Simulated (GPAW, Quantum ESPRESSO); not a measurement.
A computed S K-edge spectrum of one site in a crystal of Na, S and Y, with its zero at a photon energy of about 2457.0 eV (raw 2473.9 eV, less 16.8 eV of added terms; LDA puts this hole about 9 eV below PBE, itself good to a few eV). Method: GPAW, LDA, full core hole (charged cell) in a small cell, dipole transitions, broadening that rises with energy.

Energy from the lowest empty level; intensity scaled to a mean of 1 over the first 20 eV:

```csv
E (eV),intensity
-2.0,0.00
-1.5,0.00
-1.0,0.00
-0.5,0.04
0.0,0.20
0.5,0.44
1.0,0.69
1.5,0.66
2.0,0.84
2.5,1.02
3.0,1.30
3.5,1.60
4.0,1.34
4.5,1.47
5.0,1.70
5.5,1.72
6.0,1.77
6.5,1.68
7.0,1.41
7.5,1.13
8.0,0.98
8.5,0.88
9.0,0.77
9.5,0.71
10.0,0.71
10.5,0.75
11.0,0.83
11.5,0.93
12.0,0.96
12.5,0.91
13.0,0.85
13.5,0.86
14.0,0.92
14.5,0.99
15.0,1.03
15.5,1.02
16.0,0.95
16.5,0.86
17.0,0.77
17.5,0.72
18.0,0.72
18.5,0.77
19.0,0.83
19.5,0.88
20.0,0.91
20.5,0.92
21.0,0.90
21.5,0.86
22.0,0.83
22.5,0.82
23.0,0.82
23.5,0.85
24.0,0.90
24.5,0.97
25.0,1.05
25.5,1.12
26.0,1.18
26.5,1.21
27.0,1.22
27.5,1.19
28.0,1.14
28.5,1.07
29.0,0.99
29.5,0.91
30.0,0.84
30.5,0.80
31.0,0.77
31.5,0.77
32.0,0.78
```

Question: Which coordination does this site have?

A K edge sees empty p states; the first features are S p mixed into the empty d states of the Y neighbours, and the broad ones above probably into the cations' higher empty bands. It is atom 2 of NaYS2 (R-3m), with 3 Y at 2.74 Å and 3 Na at 2.91 Å (distorted octahedral, site symmetry 3m). Its main maxima below 24 eV lie at 1.1 eV (0.70), 3.5 eV (1.60), 6.0 eV (1.77), 11.9 eV (0.96), 15.2 eV (1.03) and 20.3 eV (0.92). A near-edge spectrum doesn't fix the structure by itself; it is matched against candidates. The mesh is coarse (0.37 Å⁻¹ between points), so small maxima may be mesh ripples. The structure is a published determination, not relaxed.

Wall times of the underlying runs (GPAW, LDA, NaYS2, cutoff 500 eV), all on 4 MPI ranks of Arm Neoverse V1, shared host:

| run | atoms | k-mesh | spectrum's k-mesh | empty bands | core hole | wall time |
| --- | --- | --- | --- | --- | --- | --- |
| SCF | 4 | 7×7×7 | – | – | – | 73 s |
| core-level spectrum | 12 | 3×3×2 | 3×3×3 | 178 | FCH | 3.4 min |

[Banner, clock and machine lines of the logs are left out without a mark of their own.]

[Logs are printed without paths, hosts, clocks, repeated set-up lines and the standing remarks that a program may print on its own settings, such as how far it seeks lower states.]

[Hosts, paths, dates, database ids (printed as entryN), source tags and the programs' standing remarks are cut or masked in the printed files.]

[Lists of maxima count a maximum above −3 eV only where it reaches 4 % of the highest in the window and stands out from its surroundings by 2 % of it (1.5 % where it reaches 55 %); shoulders and weaker maxima are passed over, and of the rest the first, up to two pre-edge ones and the few strongest are named.]

[This study's Quantum ESPRESSO runs used version 7.5.]
